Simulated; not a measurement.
**The GaP/InP superlattice along [001]: levels across the interface**

Aim: core levels and layer-resolved states across the GaP/InP superlattice along [001]. Spin–orbit coupling is left out of the bands throughout.

Method: DFT, LDA, plane-wave PAW, scalar-relativistic; PAW set soft_1.

### 1. The structure

The cell holds 16 atoms: 4 Ga, 8 P and 4 In. Cell: a = 3.999 Å, b = 3.999 Å, c = 22.623 Å, α = 90.0°, β = 90.0°, γ = 90.0°. It derives from GaP and InP. How the cell was made: superlattice; lower half GaP; upper half InP; 8 atomic planes a side; in-plane lattice 5.6558 Å as the cubic edge; in-plane lattice (Å): 5.6558. The structure's axis is c.

### 2. Relaxation

Atoms near a foreign or missing neighbour move off the ideal sites, so they are relaxed first.

Input file input.yaml:

```yaml
crystal:
  lattice:
    - [3.9992191777, 0.0, 0.0]
    - [0.0, 3.9992191777, 0.0]
    - [0.0, 0.0, 22.623]
  atoms:
    - { symbol: Ga, position: [0.0, 0.0, 0.0] }
    - { symbol: P, position: [0.5, 0.0, 0.0577368718] }
    - { symbol: Ga, position: [0.5, 0.5, 0.1154737435] }
    - { symbol: P, position: [0.0, 0.5, 0.1732106153] }
    - { symbol: Ga, position: [0.0, 0.0, 0.2309474871] }
    - { symbol: P, position: [0.5, 0.0, 0.2886843588] }
    - { symbol: Ga, position: [0.5, 0.5, 0.3464212306] }
    - { symbol: P, position: [0.0, 0.5, 0.4041581024] }
    - { symbol: In, position: [0.0, 0.0, 0.4618949741] }
    - { symbol: P, position: [0.5, 0.0, 0.5291581024] }
    - { symbol: In, position: [0.5, 0.5, 0.5964212306] }
    - { symbol: P, position: [0.0, 0.5, 0.6636843588] }
    - { symbol: In, position: [0.0, 0.0, 0.7309474871] }
    - { symbol: P, position: [0.5, 0.0, 0.7982106153] }
    - { symbol: In, position: [0.5, 0.5, 0.8654737435] }
    - { symbol: P, position: [0.0, 0.5, 0.9327368718] }
kpoints:
  mp_grid: { grid: [6, 6, 1] }
scf:
  occupations: { method: fermi_dirac, width: 0.02 }
  n_extra_bands: 16
hamiltonian:
  xc: lda
  pseudopotentials: { kind: paw, paw: { folder: soft_1 }, xc_functional: pbe }
output:
  forces: true
relax:
  f_tol: 0.03
  max_steps: 40
  cell: { fix: [a, b, angles] }
```

Run with:

```
$ dft run input.yaml --threads 4 --pin off --max-ram 11264MiB --backend cpu --events-out ev --progress --plain --runs-dir out
```

Numbers of over 12 decimals in the logs are rounded to 6 here.

The log of the run:

```text
scf.n_extra_bands = 16 over 72 filled bands (N_el = 144.0): the run solves 88 bands
Engine: dft, x86_64-unknown-linux-gnu
Pseudopotentials: kind: paw
Pseudopotential: Ga, paw, valence charge 13, recommended cutoff 420 eV (normal), soft_1/Ga.paw
Pseudopotential: P, paw, valence charge 5, recommended cutoff 420 eV (normal), soft_1/P.paw
Pseudopotential: In, paw, valence charge 13, recommended cutoff 420 eV (normal), soft_1/In.paw
Functional definition: SPW92
  exchange = slater_x
  correlation = pw_c
Crystal: 16 atoms, lattice volume = 361.827 Å³
Basis set: ecut = 420 eV, 7091 PW (Γ)
Bands: 88, of which v1, the nominal top of the filled ones, is band 72 counted from 1 (71 counted from 0)
Symmetry: 4 space group operations
Space group: Pmm2 (ITA 25), of the structure as read, at distance tolerance 7.1e-5 Å
k-points: 16 of 36
Non-local potential: Ga, projectors of the file, l = 0: 2, l = 1: 2, l = 2: 3, l = 3: 1
Non-local potential: P, projectors of the file, l = 0: 2, l = 1: 2, l = 2: 1
Non-local potential: In, projectors of the file, l = 0: 2, l = 1: 2, l = 2: 2, l = 3: 1
PAW form: soft (Blöchl's): semilocal exchange-correlation on the pseudo side does not see the compensation charge
PAW frozen core: Ga, regenerated for the run's functional, and the local potential with it (the file was generated under x = pbe(κ = 0.804, μ = 0.219515), c = pbe(β = 0.066725))
PAW frozen core: P, regenerated for the run's functional, and the local potential with it (the file was generated under x = pbe(κ = 0.804, μ = 0.219515), c = pbe(β = 0.066725))
PAW frozen core: In, regenerated for the run's functional, and the local potential with it (the file was generated under x = pbe(κ = 0.804, μ = 0.219515), c = pbe(β = 0.066725))
PAW one-centre angular grid: Ga, 590 points (default); XC on 64 Gauss nodes
PAW one-centre angular grid: P, 110 points (default); XC on 64 Gauss nodes
PAW one-centre angular grid: In, 590 points (default); XC on 64 Gauss nodes
Initial density: superposition of atomic densities (chi_scale 0.1, normalization cell, long waves kept (reshape's long-wave potential 0.73 eV rms))
Initial wavefunctions: pseudopotential atomic-orbital guess
Functional: x = slater, c = lda
SCF iter   1: F=—  HF=-42470.862842 eV  |F-HF|=—  |Δ(HF+E_count)|=         —  Δρ=3.76e-2  dr2=9.40e0  ethr=3.10e-3  ⟨swp⟩=8.5  Hψ=6199  notcnv=0  defer=28
preconditioner: auto → Resta (q_TF=auto, 2.340 Å⁻¹)  ε∞=4.1  [insulator: Δε(μ)=0.671 eV  Ē_g=13.255 eV  σ=0.020 eV  W_gap=1.00  n_scr=88 (ndim 8)  ℏωp=23.4 eV  f_vac=0.000  D(μ)=0.00/eV (n_scr^D=0)  ε∞_Penn≈4.1]
SCF iter   2: F=—  HF=-42469.231254 eV  |F-HF|=—  |Δ(HF+E_count)|=    1.63e0  Δρ=2.21e-2  dr2=2.52e0  ethr=3.10e-3  ⟨swp⟩=2.6  Hψ=2120  notcnv=0  defer=140
SCF iter   3: F=—  HF=-42468.734687 eV  |F-HF|=—  |Δ(HF+E_count)|=   4.97e-1  Δρ=4.61e-3  dr2=7.01e-2  ethr=1.75e-3  ⟨swp⟩=3.8  Hψ=2995  notcnv=0  defer=136
SCF iter   4: F=—  HF=-42468.682565 eV  |F-HF|=—  |Δ(HF+E_count)|=   5.21e-2  Δρ=2.18e-3  dr2=2.10e-2  ethr=4.87e-5  ⟨swp⟩=3.7  Hψ=2913  notcnv=0  defer=136
SCF iter   5: F=—  HF=-42468.676683 eV  |F-HF|=—  |Δ(HF+E_count)|=   5.88e-3  Δρ=6.54e-4  dr2=2.59e-3  ethr=1.46e-5  ⟨swp⟩=2.0  Hψ=2544  notcnv=0  defer=136
SCF iter   6: F=—  HF=-42468.676861 eV  |F-HF|=—  |Δ(HF+E_count)|=   1.77e-4  Δρ=2.37e-4  dr2=2.56e-4  ethr=1.80e-6  ⟨swp⟩=2.1  Hψ=2082  notcnv=0  defer=136
SCF iter   7: F=—  HF=-42468.676937 eV  |F-HF|=—  |Δ(HF+E_count)|=   7.65e-5  Δρ=3.98e-5  dr2=5.67e-6  ethr=1.78e-7  ⟨swp⟩=2.0  Hψ=2421  notcnv=0  defer=136
SCF iter   8: F=—  HF=-42468.677038 eV  |F-HF|=—  |Δ(HF+E_count)|=   1.01e-4  Δρ=2.31e-5  dr2=1.24e-6  ethr=3.94e-9  ⟨swp⟩=2.1  Hψ=2474  notcnv=0  defer=136
SCF iter   9: F=—  HF=-42468.677037 eV  |F-HF|=—  |Δ(HF+E_count)|=   1.05e-6  Δρ=6.38e-6  dr2=1.41e-7  ethr=8.60e-10  ⟨swp⟩=2.0  Hψ=2425  notcnv=0  defer=136
SCF iter  10: F=-42468.677037 eV  HF=-42468.677037 eV  |F-HF|=2.28e-9  |Δ(HF+E_count)|=   8.67e-8  Δρ=1.41e-6  dr2=1.11e-8  ethr=6.94e-11  ⟨swp⟩=4.5  Hψ=4706  notcnv=0
SCF 1 converged in 10 iterations: F = -42468.677037 eV  dr2 = 1.11e-8
  greatest PAW one-centre occupation: 0.995 electrons in one spin orbital (limit 2), on the Ga atom at site 0 (counted from 0), in its partial waves of l = 2
relax step   1: F+E_penalty+E_count = -42468.67703717 eV  Δ(F+E_penalty+E_count) = +0.000e0 eV  max|allowed force component| = 1.577e0 eV/Å  Δτ_max = 0.0000 Å  P = -1.465 GPa  Ω = 361.827 Å³  fix = [a, b, alpha, beta, gamma]  reactions: a -1.891, b -1.016 GPa  (10 SCF iters, dr2 threshold 1.00e-7 eV, accepted)
Crystal: 16 atoms, lattice volume = 355.888 Å³
Basis set: ecut = 420 eV, 6987 PW (Γ)
Initial density: handed on by an earlier stage of this run
Initial wavefunctions: those handed on with the density
iter 1 solved again at ethr=2.04e-4 eV; its pass at ethr=3.10e-3 eV (dr2=2.94e-1 eV) is discarded
SCF iter   1: F=—  HF=-42469.101345 eV  |F-HF|=—  |Δ(HF+E_count)|=         —  Δρ=1.28e-2  dr2=3.03e-1  ethr=2.04e-4  ⟨swp⟩=3.9  Hψ=7712  notcnv=0
preconditioner: auto → Resta (q_TF=auto, 2.346 Å⁻¹)  ε∞=4.0  [insulator: Δε(μ)=0.898 eV  Ē_g=13.593 eV  σ=0.020 eV  W_gap=1.00  n_scr=88 (ndim 8)  ℏωp=23.6 eV  f_vac=0.005  D(μ)=0.00/eV (n_scr^D=0)  ε∞_Penn≈4.0]
SCF iter   2: F=—  HF=-42469.048064 eV  |F-HF|=—  |Δ(HF+E_count)|=   5.33e-2  Δρ=6.48e-3  dr2=7.57e-2  ethr=2.04e-4  ⟨swp⟩=4.0  Hψ=1741  notcnv=0
SCF iter   3: F=—  HF=-42469.034410 eV  |F-HF|=—  |Δ(HF+E_count)|=   1.37e-2  Δρ=8.80e-4  dr2=2.91e-3  ethr=5.25e-5  ⟨swp⟩=4.4  Hψ=3166  notcnv=0  defer=10
SCF iter   4: F=—  HF=-42469.034057 eV  |F-HF|=—  |Δ(HF+E_count)|=   3.54e-4  Δρ=6.02e-4  dr2=8.00e-4  ethr=2.02e-6  ⟨swp⟩=2.7  Hψ=2819  notcnv=0  defer=13
SCF iter   5: F=—  HF=-42469.033378 eV  |F-HF|=—  |Δ(HF+E_count)|=   6.79e-4  Δρ=1.16e-4  dr2=5.20e-5  ethr=5.55e-7  ⟨swp⟩=2.0  Hψ=2575  notcnv=0  defer=14
SCF iter   6: F=—  HF=-42469.033384 eV  |F-HF|=—  |Δ(HF+E_count)|=   6.56e-6  Δρ=3.26e-5  dr2=5.90e-6  ethr=3.61e-8  ⟨swp⟩=2.6  Hψ=2695  notcnv=0  defer=14
SCF iter   7: F=-42469.033385 eV  HF=-42469.033385 eV  |F-HF|=4.82e-8  |Δ(HF+E_count)|=   1.47e-7  Δρ=9.29e-6  dr2=2.96e-7  ethr=1.11e-9  ⟨swp⟩=5.5  Hψ=5299  notcnv=0
SCF 2 converged in 7 iterations: F = -42469.033385 eV  dr2 = 2.96e-7
  greatest PAW one-centre occupation: 0.995 electrons in one spin orbital (limit 2), on the Ga atom at site 6 (counted from 0), in its partial waves of l = 2
[...]
preconditioner: auto → Resta (q_TF=auto, 2.345 Å⁻¹)  ε∞=4.0  [insulator: Δε(μ)=0.919 eV  Ē_g=13.560 eV  σ=0.020 eV  W_gap=1.00  n_scr=88 (ndim 8)  ℏωp=23.6 eV  f_vac=0.006  D(μ)=0.00/eV (n_scr^D=0)  ε∞_Penn≈4.0]
SCF iter   2: F=—  HF=-42469.045556 eV  |F-HF|=—  |Δ(HF+E_count)|=   1.68e-3  Δρ=1.18e-3  dr2=2.30e-3  ethr=6.04e-6  ⟨swp⟩=2.1  Hψ=1551  notcnv=0  defer=5
SCF iter   3: F=—  HF=-42469.045152 eV  |F-HF|=—  |Δ(HF+E_count)|=   4.04e-4  Δρ=1.39e-4  dr2=8.43e-5  ethr=1.60e-6  ⟨swp⟩=2.1  Hψ=2668  notcnv=0  defer=5
SCF iter   4: F=—  HF=-42469.045263 eV  |F-HF|=—  |Δ(HF+E_count)|=   1.11e-4  Δρ=8.68e-5  dr2=1.77e-5  ethr=5.85e-8  ⟨swp⟩=2.1  Hψ=2549  notcnv=0  defer=5
iter 5 did not close the SCF: its close was put off for the readings that it lacked (scf_convergence_deferred on its scf_iter line)
SCF iter   5: F=-42469.045244 eV  HF=-42469.045244 eV  |F-HF|=2.22e-7  |Δ(HF+E_count)|=   1.88e-5  Δρ=1.95e-5  dr2=1.35e-6  ethr=1.23e-8  ⟨swp⟩=2.0  Hψ=2539  notcnv=0  defer=5
SCF iter   6: F=-42469.045244 eV  HF=-42469.045244 eV  |F-HF|=3.29e-8  |Δ(HF+E_count)|=   9.42e-8  Δρ=5.16e-6  dr2=1.26e-7  ethr=9.36e-10  ⟨swp⟩=3.8  Hψ=5576  notcnv=0
SCF 3 converged in 6 iterations: F = -42469.045244 eV  dr2 = 1.26e-7
relax step   3: F+E_penalty+E_count = -42469.04524443 eV  Δ(F+E_penalty+E_count) = -1.186e-2 eV  max|allowed force component| = 9.316e-3 eV/Å  Δτ_max = 0.0378 Å  P = -0.786 GPa  Ω = 356.720 Å³  energy of the carried Pulay correction = +5.790e-4 eV  fix = [a, b, alpha, beta, gamma]  reactions: a -1.171, b -1.164 GPa  (6 SCF iters, dr2 threshold 1.60e-6 eV, accepted)
Initial wavefunctions: pseudopotential atomic-orbital guess (no wavefunctions were taken with the density)
iter 1 solved again at ethr=1.05e-6 eV; its pass at ethr=3.10e-3 eV (dr2=1.52e-3 eV) is discarded
SCF iter   1: F=—  HF=-42469.044576 eV  |F-HF|=—  |Δ(HF+E_count)|=         —  Δρ=1.60e-5  dr2=3.21e-7  ethr=1.05e-6  ⟨swp⟩=4.2  Hψ=10423  notcnv=0
eigensolver tolerance schedule: the retry pair's looser diagonalisation over-reported the residual by 4722.94 of it (diagonalisation noise at an unbounded share of the residual, at the tolerance the schedule requests for it); recorded, not acted on — ethr = c·dr2/N_el stays at c = 1.0e-1
preconditioner: auto → Resta (q_TF=auto, 2.345 Å⁻¹)  ε∞=4.0  [insulator: Δε(μ)=0.923 eV  Ē_g=13.558 eV  σ=0.020 eV  W_gap=1.00  n_scr=88 (ndim 8)  ℏωp=23.6 eV  f_vac=0.006  D(μ)=0.00/eV (n_scr^D=0)  ε∞_Penn≈4.0]
SCF iter   2: F=—  HF=-42469.044687 eV  |F-HF|=—  |Δ(HF+E_count)|=   1.11e-4  Δρ=1.02e-5  dr2=1.43e-7  ethr=2.23e-10  ⟨swp⟩=4.3  Hψ=3805  notcnv=0
SCF iter   3: F=—  HF=-42469.044687 eV  |F-HF|=—  |Δ(HF+E_count)|=   1.27e-8  Δρ=1.70e-6  dr2=6.13e-9  ethr=9.90e-11  ⟨swp⟩=2.0  Hψ=2260  notcnv=0
SCF iter   4: F=—  HF=-42469.044687 eV  |F-HF|=—  |Δ(HF+E_count)|=   8.06e-9  Δρ=6.20e-7  dr2=1.55e-9  ethr=4.26e-12  ⟨swp⟩=2.0  Hψ=2560  notcnv=0
SCF iter   5: F=—  HF=-42469.044687 eV  |F-HF|=—  |Δ(HF+E_count)|=  1.46e-11  Δρ=2.91e-7  dr2=3.64e-10  ethr=1.08e-12  ⟨swp⟩=2.0  Hψ=2538  notcnv=0
SCF iter   6: F=-42469.044687 eV  HF=-42469.044687 eV  |F-HF|=7.28e-12  |Δ(HF+E_count)|=  2.18e-10  Δρ=6.15e-8  dr2=1.95e-11  ethr=1.00e-12  ⟨swp⟩=5.0  Hψ=5203  notcnv=0
SCF 4 converged in 6 iterations: F = -42469.044687 eV  dr2 = 1.95e-11
relax step   4: F+E_penalty+E_count = -42469.04468721 eV  Δ(F+E_penalty+E_count) = +5.572e-4 eV  max|allowed force component| = 9.369e-3 eV/Å  Δτ_max = 0.0000 Å  P = -0.787 GPa  Ω = 356.720 Å³  fix = [a, b, alpha, beta, gamma]  reactions: a -1.172, b -1.165 GPa  stress off target by 2.32e-2 GPa on what of the cell is left free  SCF on the basis re-selected at this cell (its energy is not comparable with the rows above)  (6 SCF iters)
basis re-selected at this cell: Δ(F+E_penalty+E_count) = +5.572e-4 eV, ΔP = -0.001 GPa vs the last step (what re-selecting the basis moved, of the pressure what is left beyond the Pulay correction that the steps carried, after the strain that the cell walked since its last selection, with what the two solves' SCF thresholds leave and, on support functions, any second-order correction that the steps lacked; it is no measure of the basis error at this ecutwfc). The dense FFT grid was sized anew with the basis: this SCF ran on 27×27×150 points, the steps before it on 27×27×160, so part of this shift can come from that change (see relax.cell in the input reference). [rest of the remark cut]
SCF converged after 6 iterations
Free energy (F): -42469.044687 eV
Harris-Foulkes:  -42469.044687 eV  (|F-HF|=7.28e-12)
Internal energy: -42469.044687 eV  (E = F + TS)
E sigma→0 (E₀):  -42469.044687 eV
Fermi energy:    7.557124 eV
--- Per-component energies (eV) ---
  E_band       = -456.893694
  E_kinetic    = 1882.487709
  E_local      = -12652.896234  (includes V_loc(G=0)·N_el)
  E_nonlocal   = 1225.834770
  E_hartree    = 6496.910923
  E_xc         = -1398.616383
  E_vxc        = -1079.246819  (∫ρ·V_xc dr)
  E_paw        = -28177.233954  (= ΣΔE_a)
  E_vpaw       = -2826.894498  (= ΣTr[D̂ρ^β])
  E_aug_tail   = -0.000548  (compensation charges beyond the density's cutoff)
  E_ewald      = -9854.521848
  E_core_change = 8.990877  (= ΣΔE_core)
  E_smearing   = -0.000000  (= −TS)
  E_closure    = 0.000000  (closes the sum)
  Σ components = -42469.044687   (vs F -42469.044687, Δ=0.00e0)
--- Forces (eV/Å), atoms counted from 1 ---
  atom   1  Ga     0.00000000    -0.00000000    -0.00347077
  atom   2  P     -0.00000000     0.00000000     0.00789782
  atom   3  Ga    -0.00000000     0.00000000     0.00563265
  atom   4  P      0.00000000    -0.00000000    -0.00223163
  atom   5  Ga    -0.00000000     0.00000000     0.00208990
  atom   6  P     -0.00000000     0.00000000     0.00061477
  atom   7  Ga    -0.00000000     0.00000000     0.00341113
  atom   8  P      0.00000000    -0.00000000    -0.00679551
  atom   9  In    -0.00000000     0.00000000     0.00394109
  atom  10  P     -0.00000000     0.00000000     0.00280184
  atom  11  In    -0.00000000     0.00000000     0.00936815
  atom  12  P      0.00000000    -0.00000000    -0.00847420
  atom  13  In     0.00000000    -0.00000000    -0.00888108
  atom  14  P      0.00000000    -0.00000000    -0.00163909
  atom  15  In     0.00000000    -0.00000000    -0.00326776
  atom  16  P      0.00000000    -0.00000000    -0.00100739
  max |Σ_I F_I| component: 1.01e-5 eV/Å
--- Stress (GPa, compression-positive) ---
       -1.172182       0.000000       0.000000
        0.000000      -1.165011      -0.000000
        0.000000      -0.000000      -0.023215
  P = ⅓ Tr σ = -0.7868 GPa (-7.868 kbar)
--- Relaxed structure (3 steps of the walk, 3 accepted, 1 SCFs on fresh bases) ---
  F+E_penalty+E_count = -42469.04468721 eV   max|allowed force component| = 9.369e-3 eV/Å   (the final SCF, on the basis selected at the relaxed cell)
  cell:  # Å, volume = 356.7197 Å³
    - [3.9992191777, 0, 0]
    - [0, 3.9992191777, 0]
    - [0, 0, 22.303688]
  atoms:
    - { symbol: Ga, position: [-4.22934167698644e-18, 0, -0.00448948] }
    - { symbol: P, position: [0.500000, 0, 0.053134] }
    - { symbol: Ga, position: [0.500000, 0.500000, 0.110724] }
    - { symbol: P, position: [-4.5553745940605555e-18, 0.500000, 0.168375] }
    - { symbol: Ga, position: [-4.6573281157399634e-18, 0, 0.226004] }
    - { symbol: P, position: [0.500000, 0, 0.283624] }
    - { symbol: Ga, position: [0.500000, 0.500000, 0.341331] }
    - { symbol: P, position: [-5.360776921026144e-18, 0.500000, 0.398468] }
    - { symbol: In, position: [4.167909720841621e-18, 0, 0.466319] }
    - { symbol: P, position: [0.500000, 0, 0.533657] }
    - { symbol: In, position: [0.500000, 0.500000, 0.601069] }
    - { symbol: P, position: [4.581781208119947e-18, 0.500000, 0.668548] }
    - { symbol: In, position: [4.727889531727084e-18, 0, 0.735966] }
    - { symbol: P, position: [0.500000, 0, 0.803337] }
    - { symbol: In, position: [0.500000, 0.500000, 0.870635] }
    - { symbol: P, position: [5.390560560871884e-18, 0.500000, 0.938459] }
```

Wall time 46 s (4 threads of AMD EPYC 7R13 (Zen 3), shared host); peak memory 1.2 GiB.

Step by step:

| step | energy less that of the first step (eV) | largest force component (eV/Å) | pressure (GPa) | volume (Å³) |
| --- | --- | --- | --- | --- |
| 1 | 0.0000 | 1.5773 | -1.47 | 361.83 |
| 2 | -0.3563 | 0.2278 | -0.59 | 355.89 |
| 3 | -0.3682 | 0.0093 | -0.79 | 356.72 |
| 4* | -0.3677 | 0.0094 | -0.79 | 356.72 |

Relaxation steps marked * repeat the geometry before them on a plane-wave basis chosen anew for their cell, so energy and pressure can jump there.

Forces are held to the 4 operations that the run works with; a distortion that breaks them can't arise in this run.

```
     cell as run  before   after  change
           a (Å)   3.999   3.999  +0.0 %
           b (Å)   3.999   3.999  +0.0 %
           c (Å)  22.623  22.304  -1.4 %
volume (Å³/atom)   22.61   22.29  -1.4 %
```

The atoms that moved most (Å, as changes of fractional coordinates times the final cell):

| atom | dx | dy | dz | length |
| --- | --- | --- | --- | --- |
| P16 | 0.000 | 0.000 | 0.128 | 0.128 |
| P8 | 0.000 | 0.000 | -0.127 | 0.127 |
| In15 | 0.000 | 0.000 | 0.115 | 0.115 |
| P14 | 0.000 | 0.000 | 0.114 | 0.114 |
| Ga7 | 0.000 | 0.000 | -0.114 | 0.114 |
| P6 | 0.000 | 0.000 | -0.113 | 0.113 |
| In13 | 0.000 | 0.000 | 0.112 | 0.112 |
| Ga5 | 0.000 | 0.000 | -0.110 | 0.110 |

This step gave:

- free energy: -42469.0447 eV
- Fermi energy: 7.557 eV
- gap by band count: 0.9230 eV
- symmetry operations: 4
- pressure: -0.7868 GPa

The relaxation ends with a largest force component of 0.0094 eV/Å.

(Part 1 of 4 ends here.)

[Logs are printed without paths, hosts, clocks, repeated set-up lines and the standing remarks that a program may print on its own settings, such as how far it seeks lower states.]

[Hosts, paths, dates, database ids (printed as entryN), source tags and the programs' standing remarks are cut or masked in the printed files.]

[Maps of the electrostatic potential energy from the program leave out the sawtooth potential of an applied field or a dipole correction, so their vacuum need not be flat; work functions include it.]
